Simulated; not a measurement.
# SnPbSe2 (model structure) sheet: optical absorption, part 2 of 2

Aim: how much light one layer of SnPbSe2 (model structure) absorbs, and at which energies. The cell was made here by substitution or stacking, whether or not such a phase is known.

DFT, PBE, plane-wave PAW, default files, scalar-relativistic, independent-particle optical response without local fields.

So far: Starting point; Relaxation.

In doubt: the program warns that the response may not be converged on this k-mesh (step 5), which bears on dielectric and field responses.

### 3. Ground state and bands

First the ground state: is it a metal or has it a gap?

This step: DFT, PBE, plane-wave PAW, default files, scalar-relativistic, ground state.

Contents of input.yaml:

```yaml
crystal:
  lattice:
    - [4.4219654778, 0.0, 0.0]
    - [0.0, 4.3492158504, 0.0]
    - [0.0, 0.0, 29.8923350315]
  atoms:
    - { symbol: Pb, position: [0.5462503405, 0.5, 0.3652667928] }
    - { symbol: Sn, position: [0.0243251871, 0.0, 0.2726846687] }
    - { symbol: Se, position: [0.0697162839, 0.0, 0.3642026929] }
    - { symbol: Se, position: [0.5830918686, 0.5, 0.2716472652] }
  periodic: [true, true, false]
kpoints:
  mp_grid: { grid: [6, 6, 1] }
  band_path:
    path:
      - [0.0, 0.0, 0.0]
      - [-0.5, 0.0, 0.0]
      - [-0.5, -0.5, 0.0]
      - [0.0, -0.5, 0.0]
      - [0.0, 0.0, 0.0]
      - [-0.5, -0.5, 0.0]
    npoints: 12
scf:
  occupations: { method: fermi_dirac, width: 0.05 }
  n_extra_bands: 8
hamiltonian:
  xc: pbe
  pseudopotentials: { kind: paw }
output:
  forces: true
  stress: true
  populations: true
  write_bands: true
  write_density: true
  write_potential: true
  elf: true
  volumetric_format: npy
```

The run is started by

```bash
dft run input.yaml --threads 4 --pin off --max-ram 8192MiB --backend cpu --events-out ev --progress --plain --runs-dir out
```

Numbers of over 12 decimals in the logs are rounded to 6 here.

The program printed:

```text
[...]
Crystal: 4 atoms, lattice volume = 574.892 Å³
Basis set: ecut = 420 eV, 11307 PW (Γ), exchange–correlation on 60×60×400 points (8 copies of the dense FFT grid, shifted against one another)
Bands: 38, of which v1, the nominal top of the filled ones, is band 30 counted from 1 (29 counted from 0)
Symmetry: 2 space group operations
[...]
k-points: 16 of 36 (time reversal used)
[...]
SCF iter   1: F=—  HF=-28870.549721 eV  |F-HF|=—  |Δ(HF+E_count)|=         —  Δρ=8.34e-4  dr2=2.93e-2  ethr=1.77e-3  ⟨swp⟩=14.1  Hψ=3701  notcnv=0  defer=1
[...]
SCF iter   8: F=-28870.542663 eV  HF=-28870.542663 eV  |F-HF|=9.52e-9  |Δ(HF+E_count)|=   8.95e-9  Δρ=1.55e-6  dr2=2.39e-8  ethr=1.67e-10  ⟨swp⟩=24.4  Hψ=6094  notcnv=0
SCF 1 converged in 8 iterations: F = -28870.542663 eV  dr2 = 2.39e-8
[...]
NSCF: frozen V_eff on 61 k-points
WARN: The input density's exchange-correlation potential varies sharply where the density is thin. Do not read a vacuum level from v_tot or v_xc, or from such a field of the output density. On a cell that repeats whose density bears no net charge and no dipole along the vacuum's axis use v_es (v_loc + v_h of the components); under efield.dipole_correction with no amplitude use v_es + v_field, which holds any external [...]
SCF converged after 8 iterations
Free energy (F): -28870.542663 eV
[...]
Internal energy: -28870.542662 eV  (E = F + TS)
E sigma→0 (E₀):  -28870.542663 eV
Entropy (-TS):   -0.000000 eV (-0.000 meV/atom)
Fermi energy:    -3.778125 eV
[...]
--- Forces (eV/Å), atoms counted from 1 ---
  atom   1  Pb    -0.00318252     0.00000000     0.00569991
  atom   2  Sn     0.00148292     0.00000000     0.00464241
  atom   3  Se     0.00087884     0.00000000     0.00427534
  atom   4  Se     0.00082035     0.00000000    -0.01460678
  max |Σ_I F_I| component: 1.09e-5 eV/Å
--- 2D stress c σ (N/m, compression-positive) ---
       -0.013450       0.000000       0.000000
        0.000000      -0.005285       0.000000
        0.000000       0.000000       0.000000
  P = ½ c Tr σ = -0.0094 N/m
--- Band table (eV; the first three rows and the last of 16) ---
  k-point 0: bands = [... 26 lower, -7.1502, -6.0575, -6.0467, -5.0143, -2.7058, -0.8080, -0.5417, 0.0214, ... 4 higher]
  k-point 1: bands = [... 26 lower, -6.8319, -5.9415, -5.6220, -5.0765, -2.6504, -1.2702, -0.9297, -0.5059, ... 4 higher]
  k-point 2: bands = [... 26 lower, -6.2772, -5.6986, -5.3752, -4.7010, -2.8578, -2.3670, -2.0003, -1.6409, ... 4 higher]
  k-point 15: bands = [... 26 lower, -7.4556, -7.4284, -6.0723, -5.9971, -1.0271, -1.0133, 0.4197, 0.4482, ... 4 higher]
  the weakly bound empty levels are not read free of the cell's end (no_gap_told)
--- Löwdin populations: 4 sites ---
  site symbol       q [e]
     0     Pb     13.5352
     1     Sn     13.5908
     2     Se     16.3975
     3     Se     16.3497
  spilling = 0.002113 (of n_electrons = 60.000000)
```

Run time: 11 s. Hardware: 4 threads of Intel Xeon 6975P-C (Granite Rapids), shared host; peak memory 1.4 GiB; 43 s of CPU time.

In the SCF lines HF is the Harris–Foulkes energy and dr2 the Hartree energy of the density residual, in eV; the loop may stop once dr2 is under the threshold and the program's other checks hold. Hψ counts applications of the Hamiltonian.

This step gave:

```
free energy                  : -28870.5427 eV
Fermi energy                 : -3.778 eV
gap by band count            : 1.328 eV
electrons                    : 60
symmetry operations          : 2
gap on the path              : 1.056 eV
least direct gap on the path : 1.080 eV
```

There is a gap, 1.06 eV on the path, so no carriers' term is needed. The cell is left with forces up to 0.01 eV/Å after its relaxation.

The electronic bands at the labelled points (eV, zero at the Fermi level; v1 is the highest filled band, c1 the lowest empty one):

| point | v4 | v3 | v2 | v1 | c1 | c2 | c3 | c4 |
| --- | --- | --- | --- | --- | --- | --- | --- | --- |
| Γ | -3.37 | -2.28 | -2.27 | -1.24 | 1.07 | 2.97 | 3.24 | 3.80 |
| halfway | -2.73 | -2.00 | -1.58 | -1.25 | 1.24 | 1.66 | 2.37 | 2.71 |
| X | -2.16 | -1.91 | -1.19 | -0.66 | 0.72 | 0.83 | 1.57 | 1.74 |
| halfway | -2.83 | -2.76 | -2.28 | -1.82 | 2.02 | 2.19 | 2.85 | 3.04 |
| S | -3.68 | -3.65 | -2.29 | -2.22 | 2.75 | 2.77 | 4.20 | 4.23 |
| halfway | -2.88 | -2.77 | -2.27 | -1.92 | 2.06 | 2.09 | 2.90 | 2.95 |
| Y | -2.13 | -2.02 | -1.21 | -0.78 | 0.67 | 0.78 | 1.54 | 1.64 |
| halfway | -2.77 | -2.02 | -1.59 | -1.27 | 1.23 | 1.67 | 2.30 | 2.77 |
| Γ | -3.37 | -2.28 | -2.27 | -1.24 | 1.07 | 2.97 | 3.24 | 3.80 |
| halfway | -3.04 | -2.05 | -1.80 | -0.91 | 1.03 | 1.74 | 1.83 | 3.19 |
| S | -3.68 | -3.65 | -2.29 | -2.22 | 2.75 | 2.77 | 4.20 | 4.23 |

Valence density in the ca plane at fractional y = 0.000, with atoms of Sn and Se within 0.2 Å of it. It is the smooth field of the valence electrons, not physical close to the nuclei.

Ten steps, logarithmic in the rise over the least value, from '0' (0 e/Å³) to '9' (31 e/Å³), each cell a mean:
```
00000000000024664211245421000000000000000000
00000000000012332100122210000000000000000000
00000000000001111000001100000000000000000000
00000000000000000000000000000000000000000000
00000000000000000000000000000000000000000000
00000000000000000000000000000000000000000000
00000000000000000000000000000000000000000000
00000000000000000000011100000000000000000000
00000000000001111000122210000000000000000000
00000000000012442111246531000000000000000000
00000000000024675212379841000000000000000000
00000000000125786312379841000000000000000000
```
Atoms in or near the plane, at fractional coordinates: Sn at (0.27, 0.02), Se at (0.36, 0.07).

ELF in the ca plane at fractional y = 0.000, with atoms of Sn and Se within 0.2 Å of it. It is the smooth field of the valence electrons, not physical close to the nuclei.

Values, 7 rows by 16 columns, each cell a mean:
```
0.00 0.00 0.00 0.00 0.00 0.07 0.50 0.38 0.18 0.37 0.73 0.78 0.56 0.09 0.00 0.00
0.00 0.00 0.00 0.00 0.00 0.01 0.13 0.30 0.25 0.18 0.48 0.55 0.21 0.02 0.00 0.00
0.00 0.00 0.00 0.00 0.00 0.00 0.01 0.07 0.10 0.05 0.08 0.09 0.02 0.00 0.00 0.00
0.00 0.00 0.00 0.00 0.00 0.00 0.01 0.05 0.06 0.04 0.15 0.16 0.04 0.00 0.00 0.00
0.00 0.00 0.00 0.00 0.00 0.01 0.16 0.37 0.28 0.20 0.61 0.65 0.28 0.03 0.00 0.00
0.00 0.00 0.00 0.00 0.00 0.10 0.59 0.48 0.29 0.41 0.69 0.72 0.58 0.10 0.01 0.00
0.00 0.00 0.00 0.00 0.00 0.17 0.70 0.33 0.06 0.45 0.54 0.57 0.66 0.15 0.01 0.00
```
Atoms in or near the plane, at fractional coordinates: Sn at (0.27, 0.02), Se at (0.36, 0.07).

### 4. Spectrum

The spectrum is a sum over vertical transitions between filled and empty bands at the fixed density, so many empty bands are needed.

This step: DFT, PBE, plane-wave PAW, default files, scalar-relativistic, independent-particle optical response without local fields.

input.yaml, the sections that differ from step 3:

```yaml
kpoints:
  mp_grid: { grid: [6, 6, 1] }
scf:
  occupations: { method: fixed }
output:
  optics:
    e_range: [0, 20]
    de: 0.05
    sigma: 0.15
    nscf_kmesh: { grid: [12, 12, 1] }
    bands: { spectra_wanted_up_to: 20 }
# crystal, hamiltonian: as in step 3
```

The program printed:

```text
[...]
Crystal: 4 atoms, lattice volume = 574.892 Å³
Basis set: ecut = 420 eV, 11307 PW (Γ)
Bands: 36, of which v1, the nominal top of the filled ones, is band 30 counted from 1 (29 counted from 0)
Symmetry: 2 space group operations
[...]
k-points: 16 of 36 (time reversal used)
[...]
SCF iter   1: F=—  HF=-28870.550271 eV  |F-HF|=—  |Δ(HF+E_count)|=         —  Δρ=8.48e-4  dr2=2.94e-2  ethr=1.77e-3  ⟨swp⟩=7.2  Hψ=2338  notcnv=0  defer=63
[...]
SCF iter  13: F=-28870.542667 eV  HF=-28870.542667 eV  |F-HF|=7.64e-11  |Δ(HF+E_count)|=  1.09e-11  Δρ=1.32e-8  dr2=1.84e-12  ethr=1.00e-12  ⟨swp⟩=19.3  Hψ=3105  notcnv=0
SCF 1 converged in 13 iterations: F = -28870.542667 eV  dr2 = 1.84e-12
[...]
output.optics: what the bands over the 203 summed would add to eps1, eps2 and the energy-loss function is held between a lower and an upper bound (4 Lanczos steps). eps1, eps2 and their loss function (loss_summed_bands) are given on every row as the summed bands alone make them. Along an axis, on a row where the two bounds hold the loss function to about 1 % of the greater of itself and 0.5 % of |1/eps|, its cell (loss_completed) is given, with the completed eps1 and eps2 that it is formed of (a cell that is left empty reads nan in the table and null in the record). The two bounds hold it so along every axis on all 401 rows up to 20.000 eV. [rest of the remark cut]
SCF converged after 13 iterations
Free energy (F): -28870.542667 eV
[...]
Internal energy: -28870.542667 eV  (E = F + TS)
E sigma→0 (E₀):  -28870.542667 eV
Fermi energy:    -4.435073 eV
[...]
--- Band table (eV; the first three rows and the last of 16) ---
  k-point 0: bands = [... 26 lower, -7.1502, -6.0574, -6.0466, -5.0143, -2.7056, -0.8080 (-0.8080°), -0.5415 (-0.5483°), 0.0173, ... 2 higher]
  k-point 1: bands = [... 26 lower, -6.8319, -5.9415, -5.6220, -5.0765, -2.6501, -1.2702 (-1.2701°), -0.9296 (-0.9296°), -0.5058 (-0.5059°), ... 2 higher]
  k-point 2: bands = [... 26 lower, -6.2772, -5.6985, -5.3751, -4.7009, -2.8578, -2.3669, -2.0002, -1.6409, ... 2 higher]
  k-point 15: bands = [... 26 lower, -7.4555, -7.4284, -6.0722, -5.9971, -1.0271, -1.0133, 0.4197, 0.4483, ... 2 higher]
  ° read free of the cell's end (the report's vacuum.weakly_bound_levels)
```

Run time: 4.5 min. Hardware: 4 threads; peak memory 4.6 GiB.

Numbers from this step:

```
static polarisability along x                         : 9.805 Å
onset (0.5 % absorbance, or the direct gap if higher) : 1.080 eV
strongest absorbance peak                             : 2.671 eV
peak absorbance                                       : 23.00 %
least direct gap on the mesh                          : 1.080 eV
bands summed                                          : 203
spectra valid up to                                   : 28.85 eV
program's estimate of the k-sum error in Im epsilon   : 0.04 %
electrons in the f-sum                                : 33.79
```

The absorbance of the free sheet has structure finer than the step of the table below, so its rows give means over 1 eV, whole bins alone (the curve runs from 0 to 20 eV). Peaks (eV: height): E ∥ x 2.6: 23.0, 7.9: 11.2; E ∥ y 2.6: 21.7, 7.9: 9.98.

Table of absorbance of the free sheet by photon energy; means over each step:

| photon energy (eV) | E ∥ x (%) | E ∥ y (%) |
| --- | --- | --- |
| 1 | 1.86 | 1.77 |
| 2 | 14.8 | 16.0 |
| 3 | 18.2 | 17.6 |
| 4 | 8.70 | 8.61 |
| 5 | 5.73 | 5.80 |
| 6 | 4.68 | 5.35 |
| 7 | 6.38 | 6.59 |
| 8 | 9.06 | 8.32 |
| 9 | 5.79 | 5.80 |
| 10 | 5.00 | 4.80 |
| 11 | 4.58 | 4.35 |
| 12 | 3.51 | 3.57 |
| 13 | 2.65 | 2.52 |
| 14 | 2.03 | 1.99 |
| 15 | 1.78 | 1.74 |
| 16 | 1.70 | 1.71 |
| 17 | 1.70 | 1.69 |
| 18 | 1.89 | 1.93 |
| 19 | 2.26 | 2.29 |

The Im polarisability per area by photon energy; read off at these points:

| photon energy (eV) | E ∥ x (Å) | E ∥ y (Å) |
| --- | --- | --- |
| 0.50 | 0 | 0 |
| 1.00 | 1.47 | 0.411 |
| 1.50 | 5.36 | 7.26 |
| 2.00 | 17.7 | 19.1 |
| 2.50 | 17.4 | 16.5 |
| 2.65 | 18.1 | 16.8 |
| 3.00 | 10.7 | 10.5 |
| 3.50 | 6.24 | 6.24 |
| 4.00 | 3.64 | 3.57 |
| 4.50 | 2.52 | 2.44 |
| 5.00 | 2.09 | 2.10 |
| 5.50 | 1.19 | 1.29 |
| 6.00 | 1.15 | 1.35 |
| 6.50 | 1.68 | 1.87 |
| 7.00 | 1.23 | 1.22 |
| 7.50 | 1.77 | 1.74 |
| 7.90 | 2.53 | 2.21 |
| 8.00 | 2.39 | 2.11 |
| 8.50 | 1.31 | 1.38 |
| 9.00 | 1.02 | 0.934 |
| 9.50 | 1.05 | 1.14 |
| 10.00 | 0.770 | 0.753 |
| 10.50 | 0.798 | 0.734 |
| 11.00 | 0.692 | 0.663 |
| 11.50 | 0.543 | 0.512 |
| 12.00 | 0.519 | 0.545 |
| 12.50 | 0.374 | 0.384 |
| 13.00 | 0.308 | 0.291 |
| 13.50 | 0.275 | 0.263 |
| 14.00 | 0.236 | 0.229 |
| 14.50 | 0.196 | 0.196 |
| 15.00 | 0.184 | 0.184 |
| 15.50 | 0.185 | 0.185 |
| 16.00 | 0.158 | 0.165 |
| 16.50 | 0.174 | 0.171 |
| 17.00 | 0.174 | 0.173 |
| 17.50 | 0.141 | 0.132 |
| 18.00 | 0.141 | 0.151 |
| 18.50 | 0.233 | 0.236 |
| 19.00 | 0.198 | 0.199 |
| 19.50 | 0.178 | 0.178 |
| 20.00 | 0.169 | 0.169 |

Re polarisability per area against photon energy:

| photon energy (eV) | E ∥ x (Å) | E ∥ y (Å) |
| --- | --- | --- |
| 0.0 | 9.81 | 10.1 |
| 0.5 | 10.4 | 10.7 |
| 1.0 | 14.3 | 14.2 |
| 1.5 | 13.0 | 15.1 |
| 2.0 | 11.7 | 9.54 |
| 2.5 | 2.68 | 1.34 |
| 3.0 | -4.55 | -4.26 |
| 3.5 | -5.94 | -5.82 |
| 4.0 | -4.15 | -4.17 |
| 4.5 | -3.00 | -2.94 |
| 5.0 | -2.29 | -2.16 |
| 5.5 | -1.84 | -1.77 |
| 6.0 | -0.754 | -0.682 |
| 6.5 | -0.803 | -0.985 |
| 7.0 | -0.693 | -0.877 |
| 7.5 | -0.448 | -0.750 |
| 8.0 | -1.26 | -1.26 |
| 8.5 | -1.41 | -1.33 |
| 9.0 | -1.19 | -1.20 |
| 9.5 | -1.03 | -1.08 |
| 10.0 | -1.04 | -1.08 |
| 10.5 | -0.853 | -0.832 |
| 11.0 | -0.905 | -0.962 |
| 11.5 | -0.879 | -0.841 |
| 12.0 | -0.797 | -0.785 |
| 12.5 | -0.749 | -0.778 |
| 13.0 | -0.748 | -0.730 |
| 13.5 | -0.627 | -0.616 |
| 14.0 | -0.580 | -0.575 |
| 14.5 | -0.500 | -0.493 |
| 15.0 | -0.454 | -0.452 |
| 15.5 | -0.406 | -0.396 |
| 16.0 | -0.368 | -0.360 |
| 16.5 | -0.330 | -0.327 |
| 17.0 | -0.321 | -0.323 |
| 17.5 | -0.270 | -0.269 |
| 18.0 | -0.217 | -0.212 |
| 18.5 | -0.257 | -0.257 |
| 19.0 | -0.205 | -0.208 |
| 19.5 | -0.256 | -0.259 |
| 20.0 | -0.246 | -0.247 |

### 5. Static response with local fields

Perturbation theory gives the static response with local fields and the functional's kernel, and it needs no empty bands.

This step: DFT, PBE, plane-wave PAW, default files, scalar-relativistic, static field response by perturbation theory with local fields.

Changes to input.yaml since step 4:

```diff
@@ -18,8 +18,2 @@
   pseudopotentials: { kind: paw }
-output:
-  optics:
-    e_range: [0, 20]
-    de: 0.05
-    sigma: 0.15
-    nscf_kmesh: { grid: [12, 12, 1] }
-    bands: { spectra_wanted_up_to: 20 }
+dielectric: {}
```

The program printed:

```text
[...]
Crystal: 4 atoms, lattice volume = 574.892 Å³
Basis set: ecut = 420 eV, 11307 PW (Γ), exchange–correlation on 60×60×400 points (8 copies of the dense FFT grid, shifted against one another)
Bands: 36, of which v1, the nominal top of the filled ones, is band 30 counted from 1 (29 counted from 0)
Symmetry: 2 space group operations
k-points: 20 of 36 (irreducible under 1 space group operation, time reversal used)
[...]
SCF iter   1: F=—  HF=-28870.550981 eV  |F-HF|=—  |Δ(HF+E_count)|=         —  Δρ=8.44e-4  dr2=2.98e-2  ethr=1.77e-3  ⟨swp⟩=7.2  Hψ=2893  notcnv=0  defer=79
[...]
SCF iter  12: F=-28870.542663 eV  HF=-28870.542663 eV  |F-HF|=1.82e-10  |Δ(HF+E_count)|=  5.09e-11  Δρ=3.11e-8  dr2=5.86e-11  ethr=1.00e-12  ⟨swp⟩=2.3  Hψ=1408  notcnv=0
SCF 1 converged in 12 iterations: F = -28870.542663 eV  dr2 = 5.86e-11
[...]
DFPT response loops at Γ: preconditioner auto → none (the input reference at scf.mixing.eps_inf says where Resta's filter doesn't serve); β = 0.50; Broyden in place of MSR1
── the response to a field inside a basis, on 14×14×2 k-points: an SCF that follows is theirs, and a resumed run solves both again ──
Bands: 31, of which v1, the nominal top of the filled ones, is band 30 counted from 1 (29 counted from 0)
k-points: 98 of 392 (time reversal used)
[...]
Eigensolver: Dense (98 Hₖ)
SCF iter   1: F=—  HF=-28870.513657 eV  |F-HF|=—  |Δ(HF+E_count)|=         —  Δρ=1.01e-4  dr2=1.09e-4  ethr=1.00e-1
[...]
SCF iter   5: F=-28870.513662 eV  HF=-28870.513662 eV  |F-HF|=2.59e-8  |Δ(HF+E_count)|=   5.94e-7  Δρ=3.09e-6  dr2=3.44e-8  ethr=1.03e-9
SCF 1 converged in 5 iterations: F = -28870.513662 eV  dr2 = 3.44e-8
[...]
WARN: field response: inside a basis, on 14×14×2 points, no mesh in reach settles it: take ε∞, Z* and everything formed from them with what they may err, as stated (eps_inf_uncertainty, zstar_uncertainty_e), and compare with field_mesh: kpoints on a denser kpoints.mp_grid
SCF converged after 12 iterations
Free energy (F): -28870.542663 eV
[...]
Internal energy: -28870.542663 eV  (E = F + TS)
E sigma→0 (E₀):  -28870.542663 eV
Fermi energy:    -4.435141 eV
[...]
--- Band table (eV; the first three rows and the last of 20) ---
  k-point 0: bands = [... 26 lower, -7.1502, -6.0575, -6.0467, -5.0143, -2.7059, -0.8080 (-0.8080°), -0.5422 (-0.5485°), 0.0212, ... 2 higher]
  k-point 1: bands = [... 26 lower, -6.8319, -5.9415, -5.6221, -5.0765, -2.6504, -1.2703 (-1.2702°), -0.9297 (-0.9297°), -0.5060 (-0.5061°), ... 2 higher]
  k-point 2: bands = [... 26 lower, -6.2772, -5.6985, -5.3752, -4.7010, -2.8578, -2.3671, -2.0003, -1.6410, ... 2 higher]
  k-point 19: bands = [... 26 lower, -7.4556, -7.4285, -6.0723, -5.9972, -1.0272, -1.0134, 0.4196, 0.4482, ... 2 higher]
  ° read free of the cell's end (the report's vacuum.weakly_bound_levels)
--- Dielectric response (ions clamped): 3 representative field directions + reference, inside a basis on a mesh of 392 k-points (Σ response iterations 21) ---
  ε∞ (high-frequency dielectric tensor):
        4.929732     0.000000    -0.001144
        0.000000     5.098773     0.000000
       -0.001144     0.000000     1.183484
  α∞ (the layer's polarisability for a field applied outside it; Å, Gaussian; ε∞ is over the cell's 29.892 Å):
        9.347875     0.000000    -0.002721
        0.000000     9.749982     0.000000
       -0.002721     0.000000     0.436463
  Born effective charges Z* (e; rows j = field, columns β = displacement):
    site 0:
         4.72452    0.00000   -0.38519
         0.00000    4.64880    0.00000
        -0.00668    0.00000    0.25873
    site 1:
         4.11510    0.00000    0.40623
         0.00000    4.94137    0.00000
         0.00188    0.00000    0.23311
    site 2:
        -4.67036    0.00000   -0.31520
         0.00000   -4.64858    0.00000
        -0.01879    0.00000   -0.27036
    site 3:
        -4.16926    0.00000    0.29417
         0.00000   -4.94159    0.00000
         0.02360    0.00000   -0.22148
  Z* charge neutrality: 4.036e-3 e pre-enforcement
  solved inside a basis spanned on kpoints, on 14×14×2 k-points, which do not settle them: ε∞ is read to err by 9.2e-2, Z* by 1.1e-1 e (field_mesh: kpoints solves on kpoints); Z* is corrected for what the basis lacks
```

Wall time 90 s (4 threads); peak memory 2.8 GiB.

Numbers from this step:

| Property | Result |
| --- | --- |
| static polarisability along x | 9.348 Å |

Polarisability per area with local fields (Å):

```
9.35 0.00 0.00
0.00 9.75 0.00
0.00 0.00 0.44
```

Diagonal elements. Born, by row:

| atom | Z*xx (e) | Z*yy (e) | Z*zz (e) |
| --- | --- | --- | --- |
| Pb1 | 4.725 | 4.649 | 0.259 |
| Sn2 | 4.115 | 4.941 | 0.233 |
| Se3 | -4.67 | -4.649 | -0.27 |
| Se4 | -4.169 | -4.942 | -0.221 |

The principal values of the polarisability per area with local fields are 0.44, 9.35 and 9.75 Å.

### 6. Results

```json
{
 "gap on the path": "1.06 eV",
 "least direct gap on the path": "1.08 eV",
 "static polarisability along x": "9.81 Å",
 "onset (0.5 % absorbance, or the direct gap if higher)": "1.08 eV",
 "strongest absorbance peak": "2.67 eV",
 "peak absorbance": "23.0 %",
 "static polarisability along x (static response with local fields)": "9.35 Å"
}
```

In words: At this level (PBE, independent particles) the SnPbSe2 sheet has a static in-plane polarisability of 9.81 Å (9.35 Å with local fields) and absorbs 19.8 % of green light at normal incidence (E ∥ x). The gap on the path, 1.06 eV, is indirect by a hair: the least direct gap lies 24 meV higher. Lines 0.15 eV wide carry a tail of absorption under the direct gap, past the threshold already at 0.95 eV. In the base run the highest peak of the absorbance is 23.0 % of normally incident light, at 2.67 eV (E ∥ x, up to 20 eV). With local fields and the functional's kernel the static response is 9.35 against 9.81 for independent particles (-5 %). In the base spectrum excitons and phonon-assisted transitions are missing, and so are local fields; PBE gaps are as a rule too small, which pulls the onset down and the polarisability up, while the missing spin-orbit coupling works the other way with such heavy atoms. In the base run ε includes the program's bounded estimate of what the bands above those summed add. Spin-orbit coupling is left out although heavy atoms are present. In the base run the cell is 29.9 Å high, and the in-plane polarisability is (ε − 1) times that height over 4π; a run in another cell uses its own height.

[Logs are printed without paths, hosts, clocks, repeated set-up lines and the standing remarks that a program may print on its own settings, such as how far it seeks lower states.]

[Hosts, paths, dates, database ids (printed as entryN), source tags and the programs' standing remarks are cut or masked in the printed files.]
